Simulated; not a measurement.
# MgO (Periclase): a sound gap and some common mistakes

How do typical input mistakes show in the output? The test case is MgO (Periclase).

Main program and level: unnamed code; DFT, PBE, plane waves, PAW.

The database entry behind the starting cell differs from later determinations by our own check (about 0.1 % long), so it need not match the best structure at ambient conditions.

## Step 1: Starting point

Symmetry: Fm-3m, No. 225, cubic system. The conventional cell has a = 4.217 Å, b = 4.217 Å, c = 4.217 Å, α = 90.00°, β = 90.00°, γ = 90.00°. Nearest to Mg lie 6 O at 2.11 Å. O has 6 Mg at 2.11 Å nearest. Farther neighbours and most contacts between anions are not listed.

The cell and positions come from the Crystallography Open Database and are kept as given unless a step says otherwise. The default PAW set here is soft_2. Its files were made with PBE.

## Step 2: The sound run: PBE bands

The cheap functional maps the bands first; the places of the edges decide which points the dearer methods must see.

File input.yaml:

```yaml
crystal:
  lattice:
    - [0.0, 2.1085, 2.1085]
    - [2.1085, 0.0, 2.1085]
    - [2.1085, 2.1085, 0.0]
  atoms:
    - { symbol: Mg, position: [0.0, 0.0, 0.0] }
    - { symbol: O, position: [0.5, 0.5, 0.5] }
kpoints:
  mp_grid: { grid: [10, 10, 10] }
  band_path:
    path:
      - [[0.0, 0.0, 0.0], [0.5, 0.0, 0.5], [0.625, 0.25, 0.625]]
      - [[0.375, 0.375, 0.75], [0.0, 0.0, 0.0], [0.5, 0.5, 0.5], [0.5, 0.25, 0.75], [0.5, 0.0, 0.5]]
    npoints: 10
hamiltonian:
  xc: pbe
scf:
  occupations: { method: fermi_dirac, width: 0.02 }
  n_extra_bands: 4
output:
  eigenvalues: true
  write_density: true
  write_potential: true
  elf: true
  volumetric_format: npy
```

Run with:

```sh
> dft run input.yaml --threads 3 --pin off --max-ram 92160MiB --backend cuda --events-out ev --progress --plain --runs-dir out --devices 1 --max-vram 13GiB  # rebuilt from the run's record
```

Numbers of over 12 decimals in the logs are rounded to 6 here.

What it wrote:

```text
scf.n_extra_bands = 4 over 8 filled bands (N_el = 16.0): the run solves 12 bands
GPUs: using 1 of 1 available (devices: 1).
Engine: dft, x86_64-unknown-linux-gnu
Pseudopotentials: kind: paw
Pseudopotential: Mg, paw, valence charge 10, recommended cutoff 420 eV (normal), Mg.paw
Pseudopotential: O, paw, valence charge 6, recommended cutoff 420 eV (normal), O.paw
Functional definition: PBE
  parameter kappa = 0.804
  parameter beta = 0.066725
  exchange = pbe_x(kappa = kappa, mu = beta*pi^2/3)
  correlation = pbe_c(beta = beta)
device memory: the entry about to start is reckoned to put 1.0 GiB on a device that reports 40.7 GiB free (of which the cap on the GPU budget leaves the run 13.0 GiB)
GPU FFT provider: cuFFT
GPU libraries: cuBLAS 13.8.2, cuFFT 12.4.0, cuSOLVER 12.3.4
Crystal: 2 atoms, lattice volume = 18.748 Å³
Basis set: ecut = 420 eV, 339 PW (Γ)
Bands: 12, of which v1, the nominal top of the filled ones, is band 8 counted from 1 (7 counted from 0)
Symmetry: 48 space group operations
Space group: Fm-3m (ITA 225), of the structure as read, at distance tolerance 2.7e-5 Å
k-points: 47 of 1000
Non-local potential: Mg, projectors of the file, l = 0: 3, l = 1: 2, l = 2: 1
Non-local potential: O, projectors of the file, l = 0: 2, l = 1: 2, l = 2: 1
PAW form: soft (Blöchl's): semilocal exchange-correlation on the pseudo side does not see the compensation charge
PAW one-centre angular grid: Mg, 110 points (default); XC on 64 Gauss nodes
PAW one-centre angular grid: O, 110 points (default); XC on 64 Gauss nodes
Initial density: superposition of atomic densities (neutral atoms: chi_scale 0, normalization atom), corrected by the library's trained network
Initial wavefunctions: pseudopotential atomic-orbital guess
GPU buffer pool allocated for 8000 grid points (all kernels)
GPU transforms: local potential and band sums: pruned to the plane-wave sphere, on 20×20×20
Functional: x = pbe(κ = 0.804, μ = 0.219515), c = pbe(β = 0.066725)
SCF iter   1: F=—  HF=-2494.131886 eV  |F-HF|=—  |Δ(HF+E_count)|=         —  Δρ=5.65e-4  dr2=7.69e-6  ethr=1.77e-3  ⟨swp⟩=5.9  Hψ=3320  notcnv=0
preconditioner: auto → none  [insulator: Δε(μ)=4.708 eV  Ē_g=18.500 eV  σ=0.020 eV  W_gap=1.00  n_scr=8 (ndim 8)  ℏωp=24.3 eV  f_vac=0.000  D(μ)=0.00/eV (n_scr^D=0)  ε∞_Penn≈2.7]
SCF iter   2: F=—  HF=-2494.132766 eV  |F-HF|=—  |Δ(HF+E_count)|=   8.80e-4  Δρ=3.67e-4  dr2=8.95e-6  ethr=4.80e-8  ⟨swp⟩=3.5  Hψ=1704  notcnv=0
SCF iter   3: F=—  HF=-2494.132787 eV  |F-HF|=—  |Δ(HF+E_count)|=   2.04e-5  Δρ=2.11e-4  dr2=2.42e-6  ethr=4.80e-8  ⟨swp⟩=2.0  Hψ=898  notcnv=0
iter 4 did not close the SCF: its close was put off for the readings that it lacked (scf_convergence_deferred on its scf_iter line)
SCF iter   4: F=-2494.132804 eV  HF=-2494.132804 eV  |F-HF|=3.60e-8  |Δ(HF+E_count)|=   1.71e-5  Δρ=2.90e-5  dr2=6.06e-8  ethr=1.51e-8  ⟨swp⟩=2.0  Hψ=893  notcnv=0
iter 5 did not close the SCF: its close was put off for the readings that it lacked (scf_convergence_deferred on its scf_iter line)
SCF iter   5: F=-2494.132804 eV  HF=-2494.132804 eV  |F-HF|=8.17e-9  |Δ(HF+E_count)|=  1.60e-10  Δρ=8.17e-6  dr2=5.55e-9  ethr=3.79e-10  ⟨swp⟩=2.0  Hψ=929  notcnv=0
SCF iter   6: F=-2494.132804 eV  HF=-2494.132804 eV  |F-HF|=1.25e-9  |Δ(HF+E_count)|=   3.52e-9  Δρ=3.12e-6  dr2=9.10e-10  ethr=3.47e-11  ⟨swp⟩=1.0  Hψ=1683  notcnv=0
SCF 1 converged in 6 iterations: F = -2494.132804 eV  dr2 = 9.10e-10
[...]
device memory: the entry about to start is reckoned to put 0.6 GiB on a device that reports 40.6 GiB free (of which the cap on the GPU budget leaves the run 13.0 GiB)
NSCF: frozen V_eff on 62 k-points, pencils in batches of 32, up to order 56
SCF converged after 6 iterations
Free energy (F): -2494.132804 eV
Harris-Foulkes:  -2494.132804 eV  (|F-HF|=1.25e-9)
Internal energy: -2494.132804 eV  (E = F + TS)
E sigma→0 (E₀):  -2494.132804 eV
Fermi energy:    10.458741 eV
--- Per-component energies (eV) ---
  E_band       = -293.270630
  E_kinetic    = 255.748200
  E_local      = -1604.634216  (includes V_loc(G=0)·N_el)
  E_nonlocal   = 142.807615
  E_hartree    = 555.153721
  E_xc         = -105.259818
  E_vxc        = -134.890109  (∫ρ·V_xc dr)
  E_paw        = -450.093950  (= ΣΔE_a)
  E_vpaw       = -62.611192  (= ΣTr[D̂ρ^β])
  E_aug_tail   = 0.002520  (compensation charges beyond the density's cutoff)
  E_ewald      = -1287.856876
  E_smearing   = -0.000000  (= −TS)
  E_closure    = 0.000000  (closes the sum)
  Σ components = -2494.132804   (vs F -2494.132804, Δ=0.00e0)
--- Band table (eV; the first three rows and the last of 47) ---
  k-point 0: bands = [... 4 lower, -9.1430, 8.0913, 8.0913, 8.0913, 12.8005, 23.8928, 23.8928, 23.8928]
  k-point 1: bands = [... 4 lower, -9.0346, 7.4422, 8.0243, 8.0243, 13.4282, 22.6385, 24.1302, 24.1302]
  k-point 2: bands = [... 4 lower, -8.7371, 6.1283, 7.8551, 7.8551, 14.6247, 21.1233, 24.6096, 24.6096]
  k-point 46: bands = [... 4 lower, -7.5584, 4.7914, 5.5906, 6.3718, 19.0942, 19.9089, 20.2628, 23.9923]
```

The job ended after 5 s (1 × NVIDIA H100 80GB HBM3 (shared by 6 runs) with 3 threads of AMD EPYC 7R13 (Zen 3), shared host; peak memory 0.87 GiB; 4.1 s of CPU time).

This step gave:

* filled bands: 8
* gap: 4.709 eV
* valence top at: Γ
* conduction bottom at: Γ
* least direct gap: 4.709 eV

The gap is direct, at Γ.

## Step 3: Faulty input 1

input.yaml, the sections that differ from step 2:

```yaml
kpoints:
  mp_grid: { grid: [10, 10, 10] }
  band_path:
    path:
      - [0.0, 0.0, 0.0]
      - [0.5, 0.0, 0.5]
      - [0.625, 0.25, 0.625]
      - [0.375, 0.375, 0.75]
      - [0.5, 0.5, 0.5]
      - [0.5, 0.25, 0.75]
    npoints: 1
scf:
  occupations: { method: fermi_dirac, width: 2.5 }
  n_extra_bands: 12
output:
  eigenvalues: true
# crystal, hamiltonian: as in step 2
```

What it wrote:

```text
[...]
GPUs: using 1 of 1 available (devices: 1).
[...]
GPU FFT provider: cuFFT
GPU libraries: cuBLAS 13.8.2, cuFFT 12.4.0, cuSOLVER 12.3.4
Crystal: 2 atoms, lattice volume = 18.748 Å³
Basis set: ecut = 420 eV, 339 PW (Γ)
Bands: 20, of which v1, the nominal top of the filled ones, is band 8 counted from 1 (7 counted from 0)
Symmetry: 48 space group operations
[...]
k-points: 47 of 1000
[...]
GPU buffer pool allocated for 8000 grid points (all kernels)
[...]
SCF iter   1: F=—  HF=-2496.604157 eV  |F-HF|=—  |Δ(HF+E_count)|=         —  Δρ=3.55e-2  dr2=2.77e-1  ethr=1.77e-3  ⟨swp⟩=4.1  Hψ=4412  notcnv=0
[...]
SCF iter   6: F=-2496.551690 eV  HF=-2496.551690 eV  |F-HF|=4.86e-8  |Δ(HF+E_count)|=   5.62e-7  Δρ=2.78e-5  dr2=9.30e-8  ethr=6.25e-10  ⟨swp⟩=3.0  Hψ=3593  notcnv=0
SCF 1 converged in 6 iterations: F = -2496.551690 eV  dr2 = 9.30e-8
[...]
NSCF: frozen V_eff on 6 k-points
SCF converged after 6 iterations
Free energy (F): -2496.551690 eV
[...]
Internal energy: -2488.900406 eV  (E = F + TS)
E sigma→0 (E₀):  -2492.726048 eV
Entropy (-TS):   -7.651284 eV (-3825.642 meV/atom)
Fermi energy:    12.121099 eV
[...]
--- Band table (eV; the first three rows and the last of 47) ---
  k-point 0: bands = [... 4 lower, -9.7364, 7.4331, 7.4331, 7.4331, 12.4535, 23.7566, 23.7566, 23.7566, ... 8 higher]
  k-point 1: bands = [... 4 lower, -9.6323, 6.8325, 7.3700, 7.3700, 13.0478, 22.4522, 23.9897, 23.9897, ... 8 higher]
  k-point 2: bands = [... 4 lower, -9.3474, 5.5899, 7.2104, 7.2104, 14.2254, 20.8687, 24.4675, 24.4675, ... 8 higher]
  k-point 46: bands = [... 4 lower, -8.2366, 4.3195, 5.0832, 5.8230, 18.7413, 19.7231, 19.8107, 23.8034, ... 8 higher]
```

Elapsed: 3.4 s, on 1 × NVIDIA H100 80GB HBM3 (shared by 6 runs) with 3 threads; peak memory 0.87 GiB.

It printed:

| Quantity | Value |
| --- | --- |
| Fermi energy | 12.12 eV |
| gap | 5.020 eV |
| least direct gap | 5.020 eV |

Question: What is the fault?

The run ended normally, though the input holds a fault or crude settings.

The fault: smearing of electronvolts. Such a width moves electrons across the gap and changes the density. The gap by band count reads 5.02 eV against 4.71 eV.

## Step 4: Faulty input 2

input.yaml, as its differences from that of step 3:

```diff
@@ -22,5 +22,7 @@
 scf:
-  occupations: { method: fermi_dirac, width: 2.5 }
-  n_extra_bands: 12
+  occupations: { method: fermi_dirac, width: 0.05 }
+  n_extra_bands: 4
+  max_iter: 60
 output:
   eigenvalues: true
+total_charge: -1
```

What it wrote:

```text
[...]
GPUs: using 1 of 1 available (devices: 1).
[...]
GPU FFT provider: cuFFT
GPU libraries: cuBLAS 13.8.2, cuFFT 12.4.0, cuSOLVER 12.3.4
Crystal: 2 atoms, lattice volume = 18.748 Å³
Basis set: ecut = 420 eV, 339 PW (Γ)
Bands: 13, of which v1, the nominal top of the filled ones, is band 9 counted from 1 (8 counted from 0)
Symmetry: 48 space group operations
[...]
k-points: 47 of 1000
[...]
GPU buffer pool allocated for 8000 grid points (all kernels)
[...]
SCF iter   1: F=—  HF=-2480.408329 eV  |F-HF|=—  |Δ(HF+E_count)|=         —  Δρ=2.04e-1  dr2=4.70e0  ethr=1.77e-3  ⟨swp⟩=5.0  Hψ=3386  notcnv=0
[...]
SCF iter   7: F=-2478.341878 eV  HF=-2478.341878 eV  |F-HF|=3.45e-10  |Δ(HF+E_count)|=   4.49e-8  Δρ=2.56e-6  dr2=4.69e-10  ethr=5.88e-10  ⟨swp⟩=2.9  Hψ=2167  notcnv=0
SCF 1 converged in 7 iterations: F = -2478.341878 eV  dr2 = 4.69e-10
[...]
SCF converged after 7 iterations
Free energy (F): -2478.341878 eV
[...]
Internal energy: -2478.334083 eV  (E = F + TS)
E sigma→0 (E₀):  -2478.337981 eV
Entropy (-TS):   -0.007794 eV (-3.897 meV/atom)
Fermi energy:    16.498305 eV
[...]
--- Band table (eV; the first three rows and the last of 47) ---
  k-point 0: bands = [... 5 lower, 8.0367, 8.0367, 8.0367, 11.9141, 22.8652, 22.8652, 22.8652, 26.3565]
  k-point 1: bands = [... 5 lower, 7.2719, 7.9629, 7.9629, 12.6305, 21.5575, 23.1108, 23.1108, 27.9733]
  k-point 2: bands = [... 5 lower, 5.8212, 7.7772, 7.7772, 13.8650, 20.0976, 23.6145, 23.6145, 27.2462]
  k-point 46: bands = [... 5 lower, 4.3750, 5.2463, 6.1311, 18.1874, 19.0854, 19.5176, 23.1049, 27.9478]
```

It took 2.4 s on 1 × NVIDIA H100 80GB HBM3 (shared by 6 runs) with 3 threads; peak memory 0.87 GiB.

It printed:

```
Fermi energy : 16.50 eV
```

Q: What is wrong here?

The run ended normally, though the input holds a fault or crude settings.

The fault: a charged cell. The added or removed charge fills or empties states, and the cell is no longer the neutral crystal; it is another system.

## Step 5: Faulty input 3

input.yaml, as its differences from that of step 4:

```diff
@@ -22,7 +22,6 @@
 scf:
-  occupations: { method: fermi_dirac, width: 0.05 }
+  occupations: { method: fixed }
   n_extra_bands: 4
-  max_iter: 60
+  max_iter: 2
 output:
   eigenvalues: true
-total_charge: -1
```

What it wrote:

```text
scf.n_extra_bands = 4 over 8 filled bands (N_el = 16.0): the run solves 12 bands
GPUs: using 1 of 1 available (devices: 1).
Engine: dft, x86_64-unknown-linux-gnu
Pseudopotentials: kind: paw
Pseudopotential: Mg, paw, valence charge 10, recommended cutoff 420 eV (normal), Mg.paw
Pseudopotential: O, paw, valence charge 6, recommended cutoff 420 eV (normal), O.paw
Functional definition: PBE
  parameter kappa = 0.804
  parameter beta = 0.066725
  exchange = pbe_x(kappa = kappa, mu = beta*pi^2/3)
  correlation = pbe_c(beta = beta)
device memory: the entry about to start is reckoned to put 1.0 GiB on a device that reports 40.5 GiB free (of which the cap on the GPU budget leaves the run 13.0 GiB)
GPU FFT provider: cuFFT
GPU libraries: cuBLAS 13.8.2, cuFFT 12.4.0, cuSOLVER 12.3.4
Crystal: 2 atoms, lattice volume = 18.748 Å³
Basis set: ecut = 420 eV, 339 PW (Γ)
Bands: 12, of which v1, the nominal top of the filled ones, is band 8 counted from 1 (7 counted from 0)
Symmetry: 48 space group operations
Space group: Fm-3m (ITA 225), of the structure as read, at distance tolerance 2.7e-5 Å
k-points: 47 of 1000
Non-local potential: Mg, projectors of the file, l = 0: 3, l = 1: 2, l = 2: 1
Non-local potential: O, projectors of the file, l = 0: 2, l = 1: 2, l = 2: 1
PAW form: soft (Blöchl's): semilocal exchange-correlation on the pseudo side does not see the compensation charge
PAW one-centre angular grid: Mg, 110 points (default); XC on 64 Gauss nodes
PAW one-centre angular grid: O, 110 points (default); XC on 64 Gauss nodes
Initial density: superposition of atomic densities (neutral atoms: chi_scale 0, normalization atom), corrected by the library's trained network
Initial wavefunctions: pseudopotential atomic-orbital guess
GPU buffer pool allocated for 8000 grid points (all kernels)
GPU transforms: local potential and band sums: pruned to the plane-wave sphere, on 20×20×20
Functional: x = pbe(κ = 0.804, μ = 0.219515), c = pbe(β = 0.066725)
SCF iter   1: F=—  HF=-2494.132645 eV  |F-HF|=—  |Δ(HF+E_count)|=         —  Δρ=5.32e-4  dr2=8.35e-6  ethr=1.77e-3  ⟨swp⟩=4.6  Hψ=6243  notcnv=0
preconditioner: auto → none  [insulator: Δε(μ)=4.708 eV  Ē_g=18.500 eV  n_scr=8 (ndim 8)  ℏωp=24.3 eV  f_vac=0.000  ε∞_Penn≈2.7]
SCF iter   2: F=—  HF=-2494.132763 eV  |F-HF|=—  |Δ(HF+E_count)|=   1.18e-4  Δρ=2.76e-4  dr2=2.13e-6  ethr=5.22e-8  ⟨swp⟩=2.2  Hψ=2908  notcnv=0
Error: did not converge after 2 iterations: dr2 = 2.13e-6 (threshold 1.00e-7), under the density mixer `msr1`, which `scf.mixing.algorithm: auto` chose by the deck's other keys (type `scf.mixing.algorithm: msr1` to keep it); at k-index 0, counted from 0 in this SCF's own list of k-points, the highest band that the last eigensolve's fill by count filled, 8.090716 eV, and the lowest that it left empty, 12.800518 eV, la [...]
```

Run time: 1.9 s. Hardware: 1 × NVIDIA H100 80GB HBM3 (shared by 6 runs) with 3 threads; peak memory 0.82 GiB.

Q: What is wrong here?

The run stopped without converging, so none of its numbers is a property of the system.

The program's message: “Error: did not converge after 2 iterations: dr2 = 2.13e-6 (threshold 1.00e-7), under the density mixer `msr1`, which `scf.mixing.algorithm: auto` chose by the deck's other keys (type `scf.mixing.algor …”

The fault: too few SCF iterations. The loop ends before the density is self-consistent.

## Step 6: Faulty input 4

input.yaml, the sections that differ from step 5:

```yaml
kpoints:
  mp_grid: { grid: [3, 3, 3] }
scf:
  occupations: { method: fermi_dirac, width: 0.02 }
  n_extra_bands: 4
# crystal, hamiltonian, output: as in step 5
```

What it wrote:

```text
[...]
GPUs: using 1 of 1 available (devices: 1).
[...]
concurrent solve slots: 2 of 3 are kept, ahead of what memory takes: no pass of the eigensolver takes more rounds on 2
[...]
GPU FFT provider: cuFFT
GPU libraries: cuBLAS 13.8.2, cuFFT 12.4.0, cuSOLVER 12.3.4
Crystal: 2 atoms, lattice volume = 18.748 Å³
Basis set: ecut = 420 eV, 339 PW (Γ)
Bands: 12, of which v1, the nominal top of the filled ones, is band 8 counted from 1 (7 counted from 0)
Symmetry: 48 space group operations
[...]
k-points: 4 of 27
[...]
GPU buffer pool allocated for 8000 grid points (all kernels)
[...]
SCF iter   1: F=—  HF=-2494.042103 eV  |F-HF|=—  |Δ(HF+E_count)|=         —  Δρ=4.72e-3  dr2=4.04e-3  ethr=1.77e-3  ⟨swp⟩=5.8  Hψ=283  notcnv=0
[...]
SCF iter   6: F=-2494.041692 eV  HF=-2494.041692 eV  |F-HF|=2.18e-10  |Δ(HF+E_count)|=   4.00e-9  Δρ=2.46e-6  dr2=6.14e-10  ethr=3.65e-10  ⟨swp⟩=1.0  Hψ=143  notcnv=0
SCF 1 converged in 6 iterations: F = -2494.041692 eV  dr2 = 6.14e-10
[...]
SCF converged after 6 iterations
Free energy (F): -2494.041692 eV
[...]
Internal energy: -2494.041692 eV  (E = F + TS)
E sigma→0 (E₀):  -2494.041692 eV
Fermi energy:    10.517482 eV
[...]
--- Band table (eV) ---
  k-point 0: bands = [... 4 lower, -9.0721, 8.1729, 8.1729, 8.1729, 12.8401, 23.9061, 23.9061, 23.9061]
  k-point 1: bands = [... 4 lower, -8.1279, 4.4973, 7.6745, 7.6745, 15.7858, 20.4405, 24.6763, 24.6763]
  k-point 2: bands = [... 4 lower, -7.9227, 4.7402, 7.1205, 7.1205, 17.3985, 18.1608, 21.9782, 26.3200]
  k-point 3: bands = [... 4 lower, -7.5446, 4.9493, 5.1198, 7.1764, 18.4255, 20.3355, 20.5981, 25.8706]
```

Wall time 2 s (1 × NVIDIA H100 80GB HBM3 (shared by 6 runs) with 3 threads); peak memory 0.86 GiB; 2 s of CPU time.

It printed:

| Item | Value |
| --- | --- |
| Fermi energy | 10.52 eV |
| gap | 4.667 eV |
| least direct gap | 4.667 eV |

**Question.** What is wrong here?

The run ended normally, though the input holds a fault or crude settings.

The fault: gap read off a coarse mesh, no band path. The gap is then the least over a few points, which may miss the edges; the density is rough too. The gap by band count reads 4.67 eV against 4.71 eV.

## Step 7: Summary of results

```json
{"sound run": "gap 4.71 eV", "smearing of electronvolts": "converged, gap 5.02 eV", "a charged cell": "converged", "too few SCF iterations": "not converged", "gap read off a coarse mesh, no band path": "converged, gap 4.67 eV"}
```

What this shows: 2 of the 4 faulty inputs ran to the end and printed a gap: a normal exit is no proof of a sound input, and warnings, forces and pressure in the log are worth a look.

[Paths, hosts, dates, memory and timing lines, banners, echoed tables and standing remarks are left out of the program output.]

[Logs are printed without paths, hosts, clocks, repeated set-up lines and the standing remarks that a program may print on its own settings, such as how far it seeks lower states.]

[Runs of the session that timed out or met a known fault of the program may be left out.]

[Cells called generated may have been cut or substituted from an entry of the Crystallography Open Database or the Materials Project.]

[Hosts, paths, dates, database ids (printed as entryN), source tags and the programs' standing remarks are cut or masked in the printed files.]
